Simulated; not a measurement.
# The hydrogen interstitial H_i (bond centre, by O) in Na2WO4 (Fd-3m) at charge +1

How does the lattice of Na2WO4 (Fd-3m) respond to H_i (bond centre, by O) at charge +1, and which states lie at the filling edge? The model is a cell of 56 host atoms with 1 H put in.

Main program and level: unnamed code; plane-wave PAW DFT, r2SCAN; relaxation and single points of a defect supercell at fixed charge in a uniform background.

### 1. Set-up

The cell holds 57 atoms: 16 Na, 8 W, 32 O and 1 H. Its edges and angles: a = 9.089 Å, b = 9.089 Å, c = 9.089 Å, α = 90.0°, β = 90.0°, γ = 90.0°. It derives from Na2WO4 (space group Fd-3m). Nearest the centre at fractional (0.443, 0.443, 0.443): H57 at 0.00 Å, O53 at 0.89 Å, W24 at 0.90 Å, O47 at 2.25 Å, O42 at 2.25 Å, O52 at 2.25 Å, Na9 at 3.02 Å, Na1 at 3.02 Å. The cell carries charge +1.

Screening for the image-charge correction: ε∞ = 2.87, ε0 = 6.09, from a response run on this crystal (DFPT, PBEsol) at that run's own cell.

The cell's shortest repeat is 9.1 Å.

### 2. Geometry, r2SCAN

Each atom starts 0.05 Å or so off its site in a random direction: a symmetric start keeps its symmetry, and would miss off-centre moves and Jahn–Teller distortions. Forces are taken at the zone centre alone. The cell holds 1 electron fewer than the neutral one, with a uniform background that keeps it neutral on the whole.

Contents of qp1.relax_smeared/input.yaml:

```yaml
crystal:
  lattice:
    - [9.08874168, 0.0, 0.0]
    - [0.0, 9.08874168, 0.0]
    - [0.0, 0.0, 9.08874168]
  atoms:
    - { symbol: Na, position: [0.125, 0.375, 0.375] }
    - { symbol: Na, position: [0.125, 0.875, 0.875] }
    - { symbol: Na, position: [0.625, 0.375, 0.875] }
    - { symbol: Na, position: [0.625, 0.875, 0.375] }
    - { symbol: Na, position: [0.375, 0.125, 0.375] }
    - { symbol: Na, position: [0.375, 0.625, 0.875] }
    - { symbol: Na, position: [0.875, 0.125, 0.875] }
    - { symbol: Na, position: [0.875, 0.625, 0.375] }
    - { symbol: Na, position: [0.375, 0.375, 0.125] }
    - { symbol: Na, position: [0.375, 0.875, 0.625] }
    - { symbol: Na, position: [0.875, 0.375, 0.625] }
    - { symbol: Na, position: [0.875, 0.875, 0.125] }
    - { symbol: Na, position: [0.125, 0.125, 0.125] }
    - { symbol: Na, position: [0.125, 0.625, 0.625] }
    - { symbol: Na, position: [0.625, 0.125, 0.625] }
    - { symbol: Na, position: [0.625, 0.625, 0.125] }
    - { symbol: W, position: [0.25, 0.25, 0.75] }
    - { symbol: W, position: [0.25, 0.75, 0.25] }
    - { symbol: W, position: [0.75, 0.25, 0.25] }
    - { symbol: W, position: [0.75, 0.75, 0.75] }
    - { symbol: W, position: [0.0, 0.0, 0.5] }
    - { symbol: W, position: [0.0, 0.5, 0.0] }
    - { symbol: W, position: [0.5, 0.0, 0.0] }
    - { symbol: W, position: [0.5, 0.5, 0.5] }
    - { symbol: O, position: [0.36334559, 0.13665441, 0.63665441] }
    - { symbol: O, position: [0.36334559, 0.63665441, 0.13665441] }
    - { symbol: O, position: [0.86334559, 0.13665441, 0.13665441] }
    - { symbol: O, position: [0.86334559, 0.63665441, 0.63665441] }
    - { symbol: O, position: [0.13665441, 0.36334559, 0.63665441] }
    - { symbol: O, position: [0.13665441, 0.86334559, 0.13665441] }
    - { symbol: O, position: [0.63665441, 0.36334559, 0.13665441] }
    - { symbol: O, position: [0.63665441, 0.86334559, 0.63665441] }
    - { symbol: O, position: [0.13665441, 0.13665441, 0.86334559] }
    - { symbol: O, position: [0.13665441, 0.63665441, 0.36334559] }
    - { symbol: O, position: [0.63665441, 0.13665441, 0.36334559] }
    - { symbol: O, position: [0.63665441, 0.63665441, 0.86334559] }
    - { symbol: O, position: [0.36334559, 0.36334559, 0.86334559] }
    - { symbol: O, position: [0.36334559, 0.86334559, 0.36334559] }
    - { symbol: O, position: [0.86334559, 0.36334559, 0.36334559] }
    - { symbol: O, position: [0.86334559, 0.86334559, 0.86334559] }
    - { symbol: O, position: [0.38665441, 0.11334559, 0.11334559] }
    - { symbol: O, position: [0.38665441, 0.61334559, 0.61334559] }
    - { symbol: O, position: [0.88665441, 0.11334559, 0.61334559] }
    - { symbol: O, position: [0.88665441, 0.61334559, 0.11334559] }
    - { symbol: O, position: [0.11334559, 0.38665441, 0.11334559] }
    - { symbol: O, position: [0.11334559, 0.88665441, 0.61334559] }
    - { symbol: O, position: [0.61334559, 0.38665441, 0.61334559] }
    - { symbol: O, position: [0.61334559, 0.88665441, 0.11334559] }
    - { symbol: O, position: [0.11334559, 0.11334559, 0.38665441] }
    - { symbol: O, position: [0.11334559, 0.61334559, 0.88665441] }
    - { symbol: O, position: [0.61334559, 0.11334559, 0.88665441] }
    - { symbol: O, position: [0.61334559, 0.61334559, 0.38665441] }
    - { symbol: O, position: [0.38665441, 0.38665441, 0.38665441] }
    - { symbol: O, position: [0.38665441, 0.88665441, 0.88665441] }
    - { symbol: O, position: [0.88665441, 0.38665441, 0.88665441] }
    - { symbol: O, position: [0.88665441, 0.88665441, 0.38665441] }
  supercell: [1, 1, 1]
  defects:
    - { interstitial: { symbol: H, position: [0.442943, 0.442943, 0.442943] } }
total_charge: 1
basis:
  ecutwfc: 500
  xc_grid: 2
hamiltonian:
  xc: r2scan
kpoints:
  mp_grid: { grid: [1, 1, 1] }
scf:
  occupations: { method: fermi_dirac, width: 0.01 }
  max_iter: 80
output:
  forces: true
  charged_corrections: { epsilon: 2.87, static_epsilon: 6.09 }
relax:
  f_tol: 0.01
  max_steps: 80
  random_displacement: { amplitude: 0.05, seed: 7 }
checkpoint:
  write: "../qp1.relax_smeared.run"
  compress: false
  write_wavefunctions: true
  write_every: 100000
```

Command:

```sh
dft run input.yaml --threads 4 --pin off --max-ram 7536MiB --backend cpu --events-out ev --progress --plain --runs-dir out
```

Numbers of over 12 decimals in the logs are rounded to 6 here.

Log:

```text
[... repeated set-up lines and file paths are left out, and long positions are rounded to six places ...]
Engine: dft, x86_64-unknown-linux-gnu
Pseudopotentials: kind: paw
Pseudopotential: Na, paw, valence charge 9, recommended cutoff 500 eV (meta_gga), Na.paw
Pseudopotential: W, paw, valence charge 14, recommended cutoff 500 eV (meta_gga), W.paw
Pseudopotential: O, paw, valence charge 6, recommended cutoff 500 eV (meta_gga), O.paw
Pseudopotential: H, paw, valence charge 1, recommended cutoff 500 eV (meta_gga), H.paw
Functional definition: r2SCAN
  parameter k0 = 0.174
  parameter k1 = 0.065
  parameter a1 = 4.9479
  exchange = r2scan_x(k0 = k0, k1 = k1, a1 = a1)
  correlation = r2scan_c
Crystal: 57 atoms, lattice volume = 750.778 Å³
Basis set: ecut = 500 eV, 19093 PW (Γ), exchange–correlation on 144×144×144 points (8 copies of the dense FFT grid, shifted against one another)
Bands: 281, of which v1, the nominal top of the filled ones, is band 224 counted from 1 (223 counted from 0)
Symmetry: 1 space group operations
k-points: 1
Non-local potential: Na, projectors of the file, l = 0: 3, l = 1: 2, l = 2: 1
Non-local potential: W, projectors of the file, l = 0: 3, l = 1: 2, l = 2: 2, l = 3: 1
Non-local potential: O, projectors of the file, l = 0: 2, l = 1: 2, l = 2: 1
Non-local potential: H, projectors of the file, l = 0: 2, l = 1: 1
PAW form: soft (Blöchl's): semilocal exchange-correlation on the pseudo side does not see the compensation charge
PAW frozen core: Na, regenerated for the run's functional (the file was generated under x = pbe(κ = 0.804, μ = 0.219515), c = pbe(β = 0.066725))
PAW frozen core: W, regenerated for the run's functional (the file was generated under x = pbe(κ = 0.804, μ = 0.219515), c = pbe(β = 0.066725))
PAW frozen core: O, regenerated for the run's functional (the file was generated under x = pbe(κ = 0.804, μ = 0.219515), c = pbe(β = 0.066725))
PAW one-centre angular grid: Na, 302 points (default); XC on 339 of its mesh's 2595 points in the sphere
PAW one-centre angular grid: W, 590 points (default); XC on 160 Gauss nodes
PAW one-centre angular grid: O, 302 points (default); XC on 160 Gauss nodes
PAW one-centre angular grid: H, 302 points (default); XC on 160 Gauss nodes
Initial density: superposition of atomic densities (neutral atoms scaled as one to the charged cell's electrons: chi_scale 0, normalization atom), corrected by the library's trained network
Initial wavefunctions: pseudopotential atomic-orbital guess
Functional: x = r2scan, c = r2scan; τ floored in thin density (d = 2e-4 eV/Å³)
SCF iter   1: F=—  HF=-125237.900673 eV  |F-HF|=—  |Δ(HF+E_count)|=         —  Δρ=2.17e-2  dr2=3.96e0  dr2_τ=3.78e0  ethr=1.77e-3  ⟨swp⟩=6.0  Hψ=1019  notcnv=0  defer=39
preconditioner: auto → Resta (q_TF=auto, 2.503 Å⁻¹)  ε∞=3.1  [insulator: Δε(μ)=4.185 eV  Ē_g=17.445 eV  σ=0.010 eV  W_gap=1.00  n_scr=202 (ndim 8)  ℏωp=25.4 eV  f_vac=0.046  D(μ)=0.00/eV (n_scr^D=0)  ε∞_Penn≈3.1]
SCF iter   2: F=—  HF=-125237.418429 eV  |F-HF|=—  |Δ(HF+E_count)|=   4.82e-1  Δρ=9.99e-3  dr2=1.10e0  dr2_τ=1.48e-1  ethr=8.84e-4  ⟨swp⟩=3.0  Hψ=535  notcnv=0  defer=49
SCF iter   3: F=—  HF=-125237.189081 eV  |F-HF|=—  |Δ(HF+E_count)|=   2.29e-1  Δρ=5.34e-3  dr2=3.74e-1  dr2_τ=3.49e-2  ethr=2.46e-4  ⟨swp⟩=3.0  Hψ=508  notcnv=0  defer=53
SCF iter   4: F=—  HF=-125237.095005 eV  |F-HF|=—  |Δ(HF+E_count)|=   9.41e-2  Δρ=3.65e-3  dr2=1.24e-1  dr2_τ=1.54e-2  ethr=8.34e-5  ⟨swp⟩=5.0  Hψ=462  notcnv=0  defer=53
SCF iter   5: F=—  HF=-125237.074964 eV  |F-HF|=—  |Δ(HF+E_count)|=   2.00e-2  Δρ=1.39e-3  dr2=1.74e-2  dr2_τ=2.16e-3  ethr=2.78e-5  ⟨swp⟩=4.0  Hψ=511  notcnv=0  defer=52
SCF iter   6: F=—  HF=-125237.074238 eV  |F-HF|=—  |Δ(HF+E_count)|=   7.25e-4  Δρ=6.02e-4  dr2=2.56e-3  dr2_τ=3.45e-4  ethr=3.89e-6  ⟨swp⟩=3.0  Hψ=411  notcnv=0  defer=52
SCF iter   7: F=—  HF=-125237.074513 eV  |F-HF|=—  |Δ(HF+E_count)|=   2.75e-4  Δρ=3.23e-4  dr2=7.82e-4  dr2_τ=1.09e-4  ethr=5.71e-7  ⟨swp⟩=2.0  Hψ=410  notcnv=0  defer=52
SCF iter   8: F=—  HF=-125237.076143 eV  |F-HF|=—  |Δ(HF+E_count)|=   1.63e-3  Δρ=8.44e-5  dr2=5.51e-5  dr2_τ=7.24e-6  ethr=1.74e-7  ⟨swp⟩=2.0  Hψ=418  notcnv=0  defer=52
SCF iter   9: F=—  HF=-125237.076156 eV  |F-HF|=—  |Δ(HF+E_count)|=   1.29e-5  Δρ=4.33e-5  dr2=1.18e-5  dr2_τ=1.94e-6  ethr=1.23e-8  ⟨swp⟩=2.0  Hψ=405  notcnv=0  defer=52
SCF iter  10: F=-125237.076160 eV  HF=-125237.076159 eV  |F-HF|=3.70e-7  |Δ(HF+E_count)|=   3.33e-6  Δρ=1.45e-5  dr2=1.18e-6  dr2_τ=1.42e-7  ethr=5.58e-10  ⟨swp⟩=2.0  Hψ=875  notcnv=0
SCF 1 converged in 10 iterations: F = -125237.076160 eV  dr2 = 1.18e-6
  greatest PAW one-centre occupation: 1.000 electrons in one spin orbital (limit 2), on the Na atom at site 2 (counted from 0), in its partial waves of l = 0
relax step   1: F+E_penalty+E_count = -125237.07615968 eV  Δ(F+E_penalty+E_count) = +0.000e0 eV  max|allowed force component| = 5.407e1 eV/Å  Δτ_max = 0.0000 Å  (10 SCF iters, dr2 threshold 2.50e-6 eV, accepted)
[... the SCF cycles and remarks between the steps are left out from here to the last step ...]
relax step   2: F+E_penalty+E_count = -125252.83999631 eV  Δ(F+E_penalty+E_count) = -1.576e1 eV  max|allowed force component| = 8.285e0 eV/Å  Δτ_max = 0.1978 Å  (8 SCF iters, dr2 threshold 1.00e-4 eV, accepted)
relax step   3: F+E_penalty+E_count = -125255.29006831 eV  Δ(F+E_penalty+E_count) = -2.450e0 eV  max|allowed force component| = 3.926e0 eV/Å  Δτ_max = 0.1903 Å  (7 SCF iters, dr2 threshold 1.00e-4 eV, accepted)
relax step   4: F+E_penalty+E_count = -125256.41155496 eV  Δ(F+E_penalty+E_count) = -1.121e0 eV  max|allowed force component| = 2.927e0 eV/Å  Δτ_max = 0.1948 Å  (7 SCF iters, dr2 threshold 1.00e-4 eV, accepted)
relax step   5: F+E_penalty+E_count = -125257.00611822 eV  Δ(F+E_penalty+E_count) = -5.946e-1 eV  max|allowed force component| = 3.136e0 eV/Å  Δτ_max = 0.1983 Å  (6 SCF iters, dr2 threshold 1.00e-4 eV, accepted)
relax step   6: F+E_penalty+E_count = -125257.81072449 eV  Δ(F+E_penalty+E_count) = -8.046e-1 eV  max|allowed force component| = 3.568e0 eV/Å  Δτ_max = 0.1977 Å  (6 SCF iters, dr2 threshold 1.00e-4 eV, accepted)
relax step   7: F+E_penalty+E_count = -125259.02667963 eV  Δ(F+E_penalty+E_count) = -1.216e0 eV  max|allowed force component| = 4.600e0 eV/Å  Δτ_max = 0.1981 Å  (7 SCF iters, dr2 threshold 1.00e-4 eV, accepted)
relax step   8: F+E_penalty+E_count = -125259.98602860 eV  Δ(F+E_penalty+E_count) = -9.593e-1 eV  max|allowed force component| = 3.096e0 eV/Å  Δτ_max = 0.1948 Å  (7 SCF iters, dr2 threshold 1.00e-4 eV, accepted)
relax step   9: F+E_penalty+E_count = -125260.51337982 eV  Δ(F+E_penalty+E_count) = -5.274e-1 eV  max|allowed force component| = 2.024e0 eV/Å  Δτ_max = 0.1940 Å  (7 SCF iters, dr2 threshold 1.00e-4 eV, accepted)
relax step  10: F+E_penalty+E_count = -125260.69572847 eV  Δ(F+E_penalty+E_count) = -1.823e-1 eV  max|allowed force component| = 8.558e-1 eV/Å  Δτ_max = 0.2000 Å  (6 SCF iters, dr2 threshold 1.00e-4 eV, accepted)
relax step  11: F+E_penalty+E_count = -125260.83520784 eV  Δ(F+E_penalty+E_count) = -1.395e-1 eV  max|allowed force component| = 3.410e-1 eV/Å  Δτ_max = 0.1958 Å  (6 SCF iters, dr2 threshold 1.00e-4 eV, accepted)
relax step  12: F+E_penalty+E_count = -125260.86490260 eV  Δ(F+E_penalty+E_count) = -2.969e-2 eV  max|allowed force component| = 2.121e-1 eV/Å  Δτ_max = 0.1946 Å  (7 SCF iters, dr2 threshold 1.85e-5 eV, accepted)
relax step  13: F+E_penalty+E_count = -125260.87628163 eV  Δ(F+E_penalty+E_count) = -1.138e-2 eV  max|allowed force component| = 9.866e-2 eV/Å  Δτ_max = 0.0447 Å  (7 SCF iters, dr2 threshold 7.14e-6 eV, accepted)
relax step  14: F+E_penalty+E_count = -125260.87732756 eV  Δ(F+E_penalty+E_count) = -1.046e-3 eV  max|allowed force component| = 3.760e-2 eV/Å  Δτ_max = 0.0113 Å  (6 SCF iters, dr2 threshold 2.11e-6 eV, accepted)
relax step  15: F+E_penalty+E_count = -125260.87751883 eV  Δ(F+E_penalty+E_count) = -1.913e-4 eV  max|allowed force component| = 1.076e-2 eV/Å  Δτ_max = 0.0031 Å  (7 SCF iters, dr2 threshold 2.05e-7 eV, accepted)
relax step  16: F+E_penalty+E_count = -125260.87753284 eV  Δ(F+E_penalty+E_count) = -1.401e-5 eV  max|allowed force component| = 2.780e-2 eV/Å  Δτ_max = 0.0035 Å  (5 SCF iters, accepted)
SCF iter   1: F=—  HF=-125260.875763 eV  |F-HF|=—  |Δ(HF+E_count)|=         —  Δρ=1.56e-4  dr2=8.29e-5  dr2_τ=1.43e-3  ethr=1.87e-7  ⟨swp⟩=4.0  Hψ=672  notcnv=0  defer=53
SCF iter   2: F=—  HF=-125260.877572 eV  |F-HF|=—  |Δ(HF+E_count)|=   1.81e-3  Δρ=8.57e-5  dr2=2.64e-5  dr2_τ=3.45e-6  ethr=1.85e-8  ⟨swp⟩=3.0  Hψ=547  notcnv=0  defer=53
SCF iter   3: F=—  HF=-125260.877572 eV  |F-HF|=—  |Δ(HF+E_count)|=   2.10e-7  Δρ=4.04e-5  dr2=1.07e-5  dr2_τ=1.73e-6  ethr=5.88e-9  ⟨swp⟩=3.0  Hψ=445  notcnv=0  defer=53
SCF iter   4: F=—  HF=-125260.877570 eV  |F-HF|=—  |Δ(HF+E_count)|=   1.46e-6  Δρ=1.03e-5  dr2=5.51e-7  dr2_τ=1.23e-7  ethr=2.38e-9  ⟨swp⟩=3.0  Hψ=357  notcnv=0  defer=53
SCF iter   5: F=—  HF=-125260.877570 eV  |F-HF|=—  |Δ(HF+E_count)|=   9.35e-8  Δρ=5.07e-6  dr2=1.04e-7  dr2_τ=1.58e-8  ethr=1.23e-10  ⟨swp⟩=2.0  Hψ=356  notcnv=0  defer=53
SCF iter   6: F=-125260.877570 eV  HF=-125260.877570 eV  |F-HF|=5.53e-8  |Δ(HF+E_count)|=   7.10e-8  Δρ=2.93e-6  dr2=6.90e-8  dr2_τ=9.83e-9  ethr=2.23e-11  ⟨swp⟩=5.0  Hψ=849  notcnv=0
SCF 17 converged in 6 iterations: F = -125260.877570 eV  dr2 = 6.90e-8
relax step  17: F+E_penalty+E_count = -125260.87757016 eV  Δ(F+E_penalty+E_count) = -3.732e-5 eV  max|allowed force component| = 4.447e-3 eV/Å  Δτ_max = 0.0023 Å  (6 SCF iters, accepted)
NSCF: frozen V_eff on 1 k-points
the band table was solved once a step of the walk had ended and its energy, with any forces and stress, was formed, with the checks that follow a solve (1044 applications of the Hamiltonian). They found nothing against the state; [...]
iter 1 solved again at ethr=1.54e-11 eV; its pass at ethr=3.10e-3 eV (dr2=6.90e-8 eV) is discarded
SCF iter   1: F=—  HF=-125260.877570 eV  |F-HF|=—  |Δ(HF+E_count)|=         —  Δρ=2.93e-6  dr2=6.90e-8  dr2_τ=9.83e-9  ethr=1.54e-11  ⟨swp⟩=1.0  Hψ=776  notcnv=0
SCF iter   2: F=-125260.877570 eV  HF=-125260.877570 eV  |F-HF|=7.06e-9  |Δ(HF+E_count)|=   1.13e-8  Δρ=1.20e-6  dr2=1.17e-8  dr2_τ=4.51e-9  ethr=1.54e-11  ⟨swp⟩=5.0  Hψ=839  notcnv=0
SCF 18 converged in 2 iterations: F = -125260.877570 eV  dr2 = 1.17e-8
NSCF: frozen V_eff on 1 k-points
the band table was solved once a step of the walk had ended and its energy, with any forces and stress, was formed, with the checks that follow a solve (814 applications of the Hamiltonian). They found nothing against the state; [...]
SCF converged after 2 iterations
Free energy (F): -125260.877570 eV
Harris-Foulkes:  -125260.877570 eV  (|F-HF|=7.06e-9)
Internal energy: -125260.877570 eV  (E = F + TS)
E sigma→0 (E₀):  -125260.877570 eV
Fermi energy:    6.488114 eV
--- Per-component energies (eV) ---
  E_band       = -6236.318086
  E_kinetic    = 11159.683211
  E_local      = -40136.329662  (includes V_loc(G=0)·N_el)
  E_nonlocal   = 3375.112120
  E_hartree    = 14187.883202
  E_xc         = -4923.431746
  E_vxc        = -6345.495305  (∫ρ·V_xc dr)
  E_paw        = -78139.345890  (= ΣΔE_a)
  E_vpaw       = -3078.044536  (= ΣTr[D̂ρ^β])
  E_aug_tail   = 0.031330  (compensation charges beyond the density's cutoff)
  E_vtau       = 412.958206  (kinetic-family band-sum trace: ∫τ·v_τ [+ j·A + Jᵃ·Aᵃ] dr)
  E_ewald      = -30778.334159
  E_core_change = -6.145976  (= ΣΔE_core)
  E_smearing   = -0.000000  (= −TS)
  E_closure    = 0.000000  (closes the sum)
  E_deformation_potential = 14.374751  (in the stress; not in F)
  Σ components = -125260.877570   (vs F -125260.877570, Δ=0.00e0)
--- Forces (eV/Å), atoms counted from 1 ---
  atom   1  Na     0.00036019     0.00021133     0.00032873
  atom   2  Na    -0.00009704     0.00009712     0.00012312
  [... 2 atoms left out ...]
  atom   5  Na    -0.00017897     0.00046347    -0.00037316
  [... 3 atoms left out ...]
  atom   9  Na    -0.00021241    -0.00006269     0.00000473
  [... 14 atoms left out ...]
  atom  24  W      0.00022415    -0.00040008     0.00016665
  atom  25  O      0.00168021    -0.00041667    -0.00112511
  [... 16 atoms left out ...]
  atom  42  O     -0.00030933     0.00056594     0.00109647
  [... 4 atoms left out ...]
  atom  47  O      0.00054024     0.00100788     0.00041379
  [... 4 atoms left out ...]
  atom  52  O      0.00079278     0.00059536    -0.00054969
  atom  53  O      0.00080962     0.00347079    -0.00130245
  [... 3 atoms left out ...]
  atom  57  H     -0.00058460    -0.00459704    -0.00016667
  max |Σ_I F_I| component: 4.25e-3 eV/Å
--- Charged-cell corrections in eV (Makov–Payne, q = +1.000 e, ε = 6.090) ---
  F (periodic)     = -125260.877570  (uncorrected; the corrections below are reported, never added to it)
  E_corr1          = +0.369067  (monopole, q²α_M/2εL)
  F Makov-Payne    = -125260.508503  (F + E_corr1; no measured alignment; for a localised charge, not one spread in a band: unchecked)
  no potential alignment in this run, which stands beside a crystal: run the host's input off dft write-host-input, and read the two finished runs by dft place-levels (neither reads a slab, a wire or a sheet, whose cell leaves a vacuum)
--- Band table (eV) ---
  k-point 0: bands = ["-71.4279", "-70.7445", "-70.5323", "-70.4977", [... 273 left out ...] "15.0967", "15.1518", "15.1747", "15.1994"]
--- Relaxed structure (17 steps of the walk, 17 accepted, 0 SCFs on fresh bases) ---
  F+E_penalty+E_count = -125260.87757016 eV   max|allowed force component| = 4.447e-3 eV/Å
  atoms:
    - { symbol: Na, position: [0.112850, 0.373836, 0.370470] }
    - { symbol: Na, position: [0.126561, 0.875826, 0.874185] }
    [... 2 atoms left out ...]
    - { symbol: Na, position: [0.375012, 0.096406, 0.351107] }
    [... 3 atoms left out ...]
    - { symbol: Na, position: [0.372498, 0.371754, 0.119082] }
    [... 14 atoms left out ...]
    - { symbol: W, position: [0.507180, 0.507084, 0.507319] }
    - { symbol: O, position: [0.365467, 0.160812, 0.615495] }
    [... 16 atoms left out ...]
    - { symbol: O, position: [0.395913, 0.620487, 0.617132] }
    [... 4 atoms left out ...]
    - { symbol: O, position: [0.620836, 0.400897, 0.621018] }
    [... 4 atoms left out ...]
    - { symbol: O, position: [0.613393, 0.613724, 0.386195] }
    - { symbol: O, position: [0.384318, 0.368295, 0.409523] }
    [... 3 atoms left out ...]
    - { symbol: H, position: [0.370333, 0.289311, 0.486723] }
```

Run time: 52 s. Hardware: 4 threads of AMD EPYC 9R45, shared host; peak memory 1.5 GiB; 3.2 min of CPU time.

Step by step:

| step | energy less that of the first step (eV) | largest force component (eV/Å) |
| --- | --- | --- |
| 1 | 0.0000 | 54.0732 |
| 2 | -15.7638 | 8.2855 |
| 3 | -18.2139 | 3.9262 |
| 4 | -19.3354 | 2.9273 |
| 5 | -19.9300 | 3.1362 |
| 6 | -20.7346 | 3.5683 |
| 7 | -21.9505 | 4.5995 |
| 8 | -22.9099 | 3.0965 |
| 9 | -23.4372 | 2.0238 |
| 10 | -23.6196 | 0.8558 |
| 11 | -23.7590 | 0.3410 |
| 12 | -23.7887 | 0.2121 |
| 13 | -23.8001 | 0.0987 |
| 14 | -23.8012 | 0.0376 |
| 15 | -23.8014 | 0.0108 |
| 16 | -23.8014 | 0.0278 |
| 17 | -23.8014 | 0.0044 |

The atoms that moved most (Å, from the sites as typed, ahead of the random displacement, the mean shift of all atoms taken out):

| atom | dx | dy | dz | length |
| --- | --- | --- | --- | --- |
| H57 | -0.664 | -1.389 | 0.400 | 1.591 |
| Na5 | -0.004 | -0.253 | -0.215 | 0.332 |
| O25 | 0.015 | 0.227 | -0.190 | 0.296 |
| O53 | -0.025 | -0.160 | 0.210 | 0.265 |
| O47 | 0.064 | 0.137 | 0.072 | 0.167 |
| Na1 | -0.115 | -0.003 | -0.039 | 0.121 |
| W24 | 0.061 | 0.072 | 0.069 | 0.117 |
| O42 | 0.080 | 0.072 | 0.037 | 0.114 |

The largest force component ends at 0.0044 eV/Å, within the tolerance of 0.01 eV/Å. The energy fell by 23.80 eV, counted from the randomly displaced start.

Neighbours of H57 at the end:

```
atom  distance (Å)
 O53         1.012
 O25         1.654
 Na5         2.144
 W24         2.345
 W17         2.618
 O29         2.648
 Na1         2.680
 O47         2.775
```

(Part 1 of 2 ends here.)

[Logs are printed without paths, hosts, clocks, repeated set-up lines and the standing remarks that a program may print on its own settings, such as how far it seeks lower states.]

[Hosts, paths, dates, database ids (printed as entryN), source tags and the programs' standing remarks are cut or masked in the printed files.]

[A defect's name tells the site on which it was built; relaxed atoms can leave that site.]

[For some hosts the program warned that the k-mesh of the response run may be too coarse for force constants and the static dielectric constant; such warnings are not shown here.]
